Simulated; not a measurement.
# HfPbO3 (Pm-3m): following an unstable mode

Which phase does HfPbO3 (Pm-3m) fall into along its unstable mode, and how much energy does it gain?

Program: an electronic-structure code. Level of theory: DFT PBEsol, scalar-relativistic, plane waves, PAW; PAW set soft_1. Results are calculated unless marked as measured.

Most raw output is cut from this account.

### Step 1. Set-up

The structure is cubic, space group Pm-3m (No. 221). Conventional cell: a = 4.119 Å, b = 4.119 Å, c = 4.119 Å, α = 90.00°, β = 90.00°, γ = 90.00°. Hf has 6 O at 2.06 Å nearest. Nearest to Pb lie 12 O at 2.91 Å. O has 2 Hf at 2.06 Å nearest. Farther neighbours and most contacts between anions are not listed.

### Step 2. Linear response at the zone centre

The cell comes from relaxations at this level that are not shown. The zone centre is the only wavevector solved here; it holds the modes that light can see, as far as symmetry allows. The response to a homogeneous field gives the Born charges and the dielectric tensor, and its change with displacement the Raman tensors.

input.yaml reads:

```yaml
crystal:
  lattice:
    - [4.1192472419, 0.0, 0.0]
    - [0.0, 4.1192472419, 0.0]
    - [0.0, 0.0, 4.1192472419]
  atoms:
    - { symbol: Hf, position: [0.5, 0.5, 0.5] }
    - { symbol: Pb, position: [0.0, 0.0, 0.0] }
    - { symbol: O, position: [0.0, 0.5, 0.5] }
    - { symbol: O, position: [0.5, 0.0, 0.5] }
    - { symbol: O, position: [0.5, 0.5, 0.0] }
kpoints:
  mp_grid: { grid: [12, 12, 12] }
hamiltonian:
  xc: pbesol
  pseudopotentials: { kind: paw, paw: { folder: soft_1 }, xc_functional: pbe }
scf:
  occupations: { method: fixed }
output:
  eigenvalues: true
phonons:
  method: dfpt
  dielectric: true
  rigid_motions: translations
  raman: true
```

Launch:

```sh
> dft run input.yaml --threads 4 --pin off --max-ram 10240MiB --backend cpu --events-out ev --progress --plain --runs-dir out
```

Elapsed: 9.5 min, on 4 threads of Arm Neoverse V1, shared host; peak memory 4.8 GiB.

This step gave:

```
gap on the k-mesh                                       : 2.380 eV
volume per atom                                         : 13.98 Å³
sum-rule residual before enforcement                    : 7.00e-5 eV/Å²
miss of the charge sum rule                             : 0.001015 e
estimated error of the dielectric tensor                : 0.01888
estimated error of the Born charges                     : 0.02753 e
point group                                             : m-3m
highest optical mode at the zone centre (no LO-TO term) : 568.9 cm⁻¹
lowest optical zone-centre mode                         : -119.1 cm⁻¹
mean high-frequency dielectric constant                 : 6.763
largest Born charge (third of the trace)                : 5.712 e
top of the zone-centre spectrum with the field          : 680.0 cm⁻¹
```

Without the LO-TO term. Patterns of degenerate modes are one choice out of their space. The modes at Γ (shares of kinetic energy by element, %) (negative means imaginary):

| mode | frequency (cm⁻¹) | symmetry | Hf % | Pb % | O % |
| --- | --- | --- | --- | --- | --- |
| 1 | -119.1 | T1u | 5 | 33 | 62 |
| 2 | -119.1 | T1u | 5 | 33 | 62 |
| 3 | -119.1 | T1u | 5 | 33 | 62 |
| 4 | 0.0 | acoustic | 41 | 48 | 11 |
| 5 | 0.0 | acoustic | 41 | 48 | 11 |
| 6 | 0.0 | acoustic | 41 | 48 | 11 |
| 7 | 108.7 | T2u | 0 | 0 | 100 |
| 8 | 108.7 | T2u | 0 | 0 | 100 |
| 9 | 108.7 | T2u | 0 | 0 | 100 |
| 10 | 140.8 | T1u | 51 | 19 | 30 |
| 11 | 140.8 | T1u | 51 | 19 | 29 |
| 12 | 140.8 | T1u | 51 | 19 | 29 |
| 13 | 568.9 | T1u | 2 | 0 | 98 |
| 14 | 568.9 | T1u | 2 | 0 | 98 |
| 15 | 568.9 | T1u | 2 | 0 | 98 |

Displacements in mode 3 (-119.1 cm⁻¹), the largest set to 1:
```
Hf1  0.02 -0.06 -0.13
Pb2 -0.05  0.13  0.30
O3   0.07 -0.44 -1.00
O4   0.15 -0.20 -1.00
O5   0.15 -0.44 -0.45
```

Displacements in mode 9 (108.7 cm⁻¹), the largest set to 1:
```
Hf1  0.00  0.00  0.00
Pb2  0.00  0.00  0.00
O3   0.00  0.09 -1.00
O4   0.09  0.00  1.00
O5  -0.09 -0.09  0.00
```

Before it was imposed, the acoustic sum rule was missed by 7.0e-5 eV/Å² and the charge sum rule by 0.0010 e. Small misses are needed for a sound result but don't prove that mesh and cutoff are converged. The lowest optical mode is imaginary, 119.1i cm⁻¹, so the energy falls along it.

### Step 3. The mode frozen in, largest atomic shift 0 Å

The mode followed lies at Γ with frequency 119.1i cm⁻¹ and is 3-fold degenerate, the softest among the wavevectors solved. At small amplitude the distorted cell has space group no. 38 by a symmetry search on the positions. The undistorted cell that holds it gives the zero of energy on the same k mesh.

input.yaml: that of step 2 with these lines changed.

```diff
@@ -17,9 +17,6 @@
 scf:
-  occupations: { method: fixed }
+  occupations: { method: gaussian, width: 0.02 }
 output:
+  forces: true
+  stress: true
   eigenvalues: true
-phonons:
-  method: dfpt
-  dielectric: true
-  rigid_motions: translations
-  raman: true
```

It took 4.1 s on 4 threads; peak memory 0.48 GiB.

Numbers from this step:

| Quantity | Value |
| --- | --- |
| pressure | -0.002879 GPa |
| energy from the undistorted cell | 0 meV/atom |

At this level the gap is 2.38 eV on the k-mesh of the self-consistent run, which can miss the band edges.

### Step 4. The mode frozen in, largest atomic shift 0.32 Å

The atoms are moved along the unstable eigenvector, the largest shift by 0.32 Å, with the cell fixed.

input.yaml, the sections that differ from step 3:

```yaml
crystal:
  lattice:
    - [4.1192472419, 0.0, 0.0]
    - [0.0, 4.1192472419, 0.0]
    - [0.0, 0.0, 4.1192472419]
  atoms:
    - { symbol: Hf, position: [0.5, 0.4928462024, 0.4928462024] }
    - { symbol: Pb, position: [0.0, 0.0165505861, 0.0165505861] }
    - { symbol: O, position: [0.0, 0.4450690486, 0.4450690486] }
    - { symbol: O, position: [0.5, -0.0246733003, 0.4450690486] }
    - { symbol: O, position: [0.5, 0.4450690486, -0.0246733003] }
# kpoints, hamiltonian, scf, output: as in step 3
```

The job ended after 25 s (4 threads; peak memory 0.78 GiB; 99 s of CPU time).

This step gave:

```
pressure                         : 0.2485 GPa
gap on the k-mesh                : 2.497 eV
energy from the undistorted cell : -19.34 meV/atom
```

The energy, extrapolated to zero smearing, is -19.34 meV/atom against the undistorted cell.

The run ends at a pressure of 0.25 GPa, with forces up to 0.63 eV/Å.

### Step 5. Energy along the mode, all amplitudes (two of the runs are shown above)

An imaginary frequency means negative curvature, so the energy should fall and then rise again as anharmonic terms take over.

This step gave:

* depth at the lowest point sampled: 19.34 meV/atom
* largest atomic shift at that point: 0.32 Å

The energy from the parent by largest atomic shift:

| largest atomic shift (Å) | energy from the parent (meV/atom) |
| --- | --- |
| 0.000 | 0 |
| 0.040 | -0.474 |
| 0.080 | -1.86 |
| 0.140 | -5.42 |
| 0.220 | -11.9 |
| 0.320 | -19.3 |
| 0.450 | -16.9 |
| 0.600 | 33.1 |

Displacement at unit largest shift by atom:

| atom | x (Å) | y (Å) | z (Å) | size |
| --- | --- | --- | --- | --- |
| Hf1 | 0.000 | -0.092 | -0.092 | 0.130 |
| Pb2 | 0.000 | 0.213 | 0.213 | 0.301 |
| O3 | 0.000 | -0.707 | -0.707 | 1.000 |
| O4 | 0.000 | -0.318 | -0.707 | 0.775 |
| O5 | 0.000 | -0.707 | -0.318 | 0.775 |

The lowest of the steps tried is at 0.32 Å, 19.3 meV/atom below the parent; the bottom of the well need not coincide with a step.

### Step 6. Relaxation from the frozen mode

Starting from the lowest point found, all atoms and the cell are let go, so that strain and other modes of the same symmetry can join in.

input.yaml: that of step 4 with these lines changed.

```diff
@@ -17,3 +17,3 @@
 scf:
-  occupations: { method: gaussian, width: 0.02 }
+  occupations: { method: fixed }
 output:
@@ -22 +22,6 @@
   eigenvalues: true
+relax:
+  adjacent_minimum: "off"
+  f_tol: 0.002
+  max_steps: 120
+  cell: { stress_tol: 0.03 }
```

Elapsed: 4.2 min, on 4 threads; peak memory 0.84 GiB.

The steps of the relaxation:

| step | energy less that of the first step (eV) | largest force component (eV/Å) | pressure (GPa) | volume (Å³) |
| --- | --- | --- | --- | --- |
| 1 | 0.0000 | 0.4444 | 0.25 | 69.90 |
| 2 | -0.0355 | 0.3355 | 1.20 | 71.09 |
| 3 | -0.0643 | 0.0826 | -0.18 | 70.92 |
| 4 | -0.0661 | 0.0465 | -0.04 | 70.92 |
| 5 | -0.0671 | 0.0619 | 0.01 | 70.95 |
| 6 | -0.0675 | 0.0084 | 0.04 | 70.96 |
| 7 | -0.0674 | 0.0021 | 0.00 | 70.97 |
| 8 | -0.0674 | 0.0004 | -0.01 | 70.97 |
| 9* | -0.0705 | 0.0002 | 0.07 | 70.97 |
| 10 | -0.0705 | 0.0004 | 0.01 | 71.01 |
| 11* | -0.0706 | 0.0004 | 0.01 | 71.01 |

Relaxation steps marked * repeat the geometry before them on a plane-wave basis chosen anew for their cell, so energy and pressure can jump there.

The run keeps the 4 symmetry operations that it works with, so distortions that break them were not tested.

| conventional cell, symmetrised | before | after | change |
| --- | --- | --- | --- |
| a (Å) | 4.119 | 4.104 | -0.4 % |
| b (Å) | 5.825 | 5.825 | -0.0 % |
| c (Å) | 5.825 | 5.940 | +2.0 % |
| volume (Å³/atom) | 13.98 | 14.20 | +1.6 % |

The atoms that moved most (Å, as changes of fractional coordinates times the final cell):

| atom | dx | dy | dz | length |
| --- | --- | --- | --- | --- |
| Pb2 | 0.000 | 0.104 | 0.104 | 0.147 |
| Hf1 | 0.000 | -0.030 | -0.030 | 0.043 |
| O4 | 0.000 | -0.031 | -0.029 | 0.043 |
| O5 | 0.000 | -0.029 | -0.031 | 0.043 |
| O3 | 0.000 | -0.014 | -0.014 | 0.019 |

Final coordinates:

```cif
data_structure
_symmetry_space_group_name_H-M 'P 1'
_symmetry_Int_Tables_number 1
_cell_length_a 4.1044
_cell_length_b 4.1597
_cell_length_c 4.1597
_cell_angle_alpha 88.873
_cell_angle_beta 90.000
_cell_angle_gamma 90.000
_cell_volume 71.01
loop_
_atom_site_label
_atom_site_type_symbol
_atom_site_fract_x
_atom_site_fract_y
_atom_site_fract_z
_atom_site_occupancy
Hf1 Hf 0.50000 0.48565 0.48565 1
Pb2 Pb 0.00000 0.04133 0.04133 1
O3 O 0.00000 0.44179 0.44179 1
O4 O 0.50000 0.96794 0.43815 1
O5 O 0.50000 0.43815 0.96794 1
```

This step gave:

```yaml
pressure: 0.006054 GPa
gap_on_the_k_mesh: 2.590 eV
volume_per_atom: 14.20 Å³
```

The distorted start has space group Amm2; the relaxation ends in Amm2.

### Step 7. The new phase in its own primitive cell

The relaxed structure is symmetrised, reduced to its primitive cell and relaxed tightly, as its phonons need.

input.yaml, the sections that differ from step 6:

```yaml
crystal:
  lattice:
    - [4.104442982, 0.0, 0.0]
    - [0.0, 2.9123105669, 2.9701411841]
    - [0.0, -2.9123105669, 2.9701411841]
  atoms:
    - { symbol: Hf, position: [0.5, 0.4856506513, 0.4856506513] }
    - { symbol: Pb, position: [0.0, 0.0413273218, 0.0413273218] }
    - { symbol: O, position: [0.0, 0.4417909609, 0.4417909609] }
    - { symbol: O, position: [0.5, 0.9679424617, 0.4381501898] }
    - { symbol: O, position: [0.5, 0.4381501898, 0.9679424617] }
kpoints:
  mp_grid: { grid: [6, 6, 6] }
relax:
  adjacent_minimum: "off"
  f_tol: 0.001
  max_steps: 60
  cell: { stress_tol: 0.01 }
# hamiltonian, scf, output: as in step 6
```

It took 14 s on 4 threads; peak memory 0.44 GiB; 52 s of CPU time.

Little changed from the start: no atom moved by 0.005 Å and no cell edge by 0.1 %.

Numbers from this step:

```
pressure           : -7.00e-4 GPa
direct gap on mesh : 2.818 eV
```

The largest force component left is 0.96 meV/Å and the pressure is -0.001 GPa, within the tolerances set. The cell now holds 14.20 Å³/atom.

### Step 8. Modes of the new phase, k-mesh 6×6×6

A relaxed structure may still be a saddle point, so its zone-centre modes are computed. The response to a homogeneous field gives the Born charges and the dielectric tensor, and its change with displacement the Raman tensors.

input.yaml, the sections that differ from step 7:

```yaml
crystal:
  lattice:
    - [4.1044651508, 0.0, 0.0]
    - [0.0, 2.9122874443, 2.9703144085]
    - [0.0, -2.9122874443, 2.9703144085]
  atoms:
    - { symbol: Hf, position: [0.5, 0.4856427006, 0.4856427006] }
    - { symbol: Pb, position: [0.0, 0.0413577533, 0.0413577533] }
    - { symbol: O, position: [0.0, 0.4418043936, 0.4418043936] }
    - { symbol: O, position: [0.5, 0.9679320725, 0.4381246655] }
    - { symbol: O, position: [0.5, 0.4381246655, 0.9679320725] }
output:
  eigenvalues: true
phonons:
  method: dfpt
  dielectric: true
  rigid_motions: translations
  raman: true
# kpoints, hamiltonian, scf: as in step 7
# relax: removed
```

Elapsed: 16 min, on 4 threads; peak memory 2.9 GiB.

Numbers from this step:

```
sum-rule residual before enforcement                    : 9.74e-5 eV/Å²
miss of the charge sum rule                             : 0.002307 e
estimated error of the dielectric tensor                : 0.01721
estimated error of the Born charges                     : 0.02787 e
point group                                             : mm2
highest optical mode at the zone centre (no LO-TO term) : 565.0 cm⁻¹
lowest optical zone-centre mode                         : -61.89 cm⁻¹
mean high-frequency dielectric constant                 : 6.005
largest Born charge (third of the trace)                : 5.561 e
top of the zone-centre spectrum with the field          : 669.3 cm⁻¹
```

Without the LO-TO term. Patterns of degenerate modes are one choice out of their space. Modes at Γ, with each element's share of the kinetic energy (negative means imaginary):

| mode | frequency (cm⁻¹) | symmetry | Hf % | Pb % | O % |
| --- | --- | --- | --- | --- | --- |
| 1 | -61.9 | B1 | 15 | 44 | 41 |
| 2 | 0.0 | acoustic | 41 | 48 | 11 |
| 3 | 0.0 | acoustic | 41 | 48 | 11 |
| 4 | 0.0 | acoustic | 41 | 48 | 11 |
| 5 | 65.7 | B2 | 25 | 50 | 25 |
| 6 | 116.0 | A1 | 44 | 51 | 5 |
| 7 | 172.8 | B1 | 41 | 8 | 50 |
| 8 | 177.7 | B2 | 17 | 2 | 81 |
| 9 | 196.2 | B2 | 14 | 1 | 85 |
| 10 | 199.7 | A2 | 0 | 0 | 100 |
| 11 | 238.0 | A1 | 12 | 0 | 87 |
| 12 | 287.1 | A1 | 1 | 1 | 98 |
| 13 | 522.4 | B2 | 2 | 0 | 98 |
| 14 | 557.1 | B1 | 2 | 0 | 98 |
| 15 | 565.0 | A1 | 2 | 0 | 98 |

Displacements in mode 1 (-61.9 cm⁻¹), the largest set to 1:
```
Hf1 -0.28  0.00  0.00
Pb2  0.43  0.00  0.00
O3  -0.52  0.00  0.00
O4  -1.00  0.00  0.00
O5  -1.00  0.00  0.00
```

Displacements in mode 15 (565.0 cm⁻¹), the largest set to 1:
```
Hf1  0.00  0.00  0.07
Pb2  0.00  0.00  0.00
O3   0.00  0.00  0.40
O4   0.00 -1.00 -0.58
O5   0.00  1.00 -0.58
```

Optical modes at the zone centre, without and with the macroscopic field of the longitudinal modes; each column is sorted by frequency, so a row need not hold one and the same mode. Modes with and without the field, by row:

| rank among optical modes | no field (cm⁻¹) | q along (1, 0, 0) (cm⁻¹) | q along (0, 1, 0) (cm⁻¹) | q along (0, 0, 1) (cm⁻¹) |
| --- | --- | --- | --- | --- |
| 1 | -61.9 | 65.7 | -61.9 | -61.9 |
| 2 | 65.7 | 92.5 | 99.3 | 65.7 |
| 3 | 116 | 116 | 116 | 118.1 |
| 4 | 172.8 | 177.7 | 172.8 | 172.8 |
| 5 | 177.7 | 196.2 | 185.6 | 177.7 |
| 6 | 196.2 | 199.7 | 199.7 | 196.2 |
| 7 | 199.7 | 238 | 238 | 199.7 |
| 8 | 238 | 287.1 | 287.1 | 274.8 |
| 9 | 287.1 | 360.1 | 348.1 | 415.8 |
| 10 | 522.4 | 522.4 | 557.1 | 522.4 |
| 11 | 557.1 | 565 | 565 | 557.1 |
| 12 | 565 | 669.3 | 659.1 | 665.3 |

Born charge (rows field, columns displacement) (e), principal values of the symmetric part by kind of site:

| atom | atoms with these values | low | middle | high | mean |
| --- | --- | --- | --- | --- | --- |
| Hf1 | 1 | 5.45 | 5.46 | 5.77 | 5.56 |
| Pb2 | 1 | 3.18 | 3.29 | 3.94 | 3.47 |
| O3 | 1 | -4.40 | -2.54 | -2.04 | -3.00 |
| O4 | 2 | -4.45 | -2.50 | -2.10 | -3.02 |

In full for Pb2:

```
3.94 0.00 0.00
0.00 3.29 0.00
0.00 0.00 3.18
```

High-frequency dielectric tensor:

```
6.21 0.00 0.00
0.00 6.03 0.00
0.00 0.00 5.78
```

Transverse modes; imaginary modes are left out. Infrared lines, with heights relative to the strongest:

| position (cm⁻¹) | label | relative intensity |
| --- | --- | --- |
| 66 | B2 | 28 |
| 116 | A1 | 1.8 |
| 173 | B1 | 82 |
| 178 | B2 | 42 |
| 196 | B2 | 58 |
| 200 | A2 | 0.0 |
| 238 | A1 | 100 |
| 287 | A1 | 30 |
| 522 | B2 | 85 |
| 557 | B1 | 74 |
| 565 | A1 | 57 |

Activity x (w_L - w)^4 (n + 1)/w, 532 nm, 300 K; imaginary modes are left out; modes without the macroscopic field alone. Lines of the Raman spectrum (strongest = 100):

| position (cm⁻¹) | label | relative intensity |
| --- | --- | --- |
| 66 | B2 | 31 |
| 116 | A1 | 100 |
| 173 | B1 | 6.9 |
| 178 | B2 | 5.0 |
| 196 | B2 | 1.5 |
| 200 | A2 | 23 |
| 238 | A1 | 76 |
| 287 | A1 | 35 |
| 522 | B2 | 2.3 |
| 557 | B1 | 11 |
| 565 | A1 | 23 |

Before it was imposed, the acoustic sum rule was missed by 9.7e-5 eV/Å² and the charge sum rule by 0.0023 e. Small misses are needed for a sound result but don't prove that mesh and cutoff are converged. The lowest optical mode is imaginary, 61.9i cm⁻¹, so the energy falls along it.

The log warns of the k mesh: “the force constants stand on the 6×6×6 k-mesh, whose period is 12.57 times the interband length at k = (-0.5000, 0.0000, 0.0000), direct gap 3.046 eV, under 14: take them and everything formed from them as unconverged”.

### Step 9. The phases reached

The phases reached along the modes that were followed are set side by side.

Energies are those of the first relaxation, on the mesh of the frozen mode; space group, volume and gap are those of the last relaxation. Phases, by row:

| mode frozen in | space group | energy from parent (meV/atom) | volume (Å³/atom) | gap on mesh (eV) | lowest zone-centre optical mode (cm⁻¹) | largest shift (Å) |
| --- | --- | --- | --- | --- | --- | --- |
| parent | Pm-3m | 0 | 13.98 | 2.38 | – | – |
| q = (0, 0, 0), 119i cm⁻¹ | P4mm | -28.35 | 14.15 | 2.163 | -55.5 | 0.364 |
| q = (0, 0, 0), 119i cm⁻¹ | R3m | -37.5 | 14.25 | 2.976 | 72 | 0.418 |
| q = (0, 0, 0), 119i cm⁻¹ | Amm2 | -33.45 | 14.2 | 2.59 | -61.9 | 0.394 |

### Step 10. Outcome

| Property | Result |
| --- | --- |
| unstable mode of the parent | q = (0, 0, 0), 119i cm⁻¹ |
| depth at the lowest point sampled | 19.3 meV/atom |
| largest atomic shift at that point | 0.32 Å |
| space group reached (within 0.01 Å) | Amm2 |
| energy gained over the parent (first relaxation, on the mesh of the frozen mode) | 33.5 meV/atom |
| volume per atom, phase reached | 14.2 Å³ |
| gap on the k-mesh, phase reached | 2.59 eV |
| lowest optical zone-centre mode, phase reached | -61.9 cm⁻¹ |
| highest optical mode at the zone centre (no LO-TO term), phase reached | 565 cm⁻¹ |

Along this mode the structure falls into Amm2, 33.5 meV/atom below the parent. At the parent's cell the well is 19.34 meV/atom deep on the steps tried, with its lowest point at a shift of 0.32 Å. Relaxing atoms and cell changes the gain by +14.11 meV/atom against the lowest step (energies at zero smearing). The new phase still has an imaginary mode at the zone centre of its cell, so it is a saddle point on the way to a lower structure. Of the 3 patterns followed to their end from this parent, this one ends 4.05 meV/atom above the lowest, R3m. Each path keeps the symmetry of its pattern, so a lower phase may lie along a pattern not tried. With the field response the log warns that the k mesh is coarse for the force constants too, so the frequencies may not be converged. Spin-orbit coupling is left out, which can matter for the heavy elements here. The PAW files were made for PBE and serve the other functionals too.

[Logs are printed without paths, hosts, clocks, repeated set-up lines and the standing remarks that a program may print on its own settings, such as how far it seeks lower states.]

[Hosts, paths, dates, database ids (printed as entryN), source tags and the programs' standing remarks are cut or masked in the printed files.]
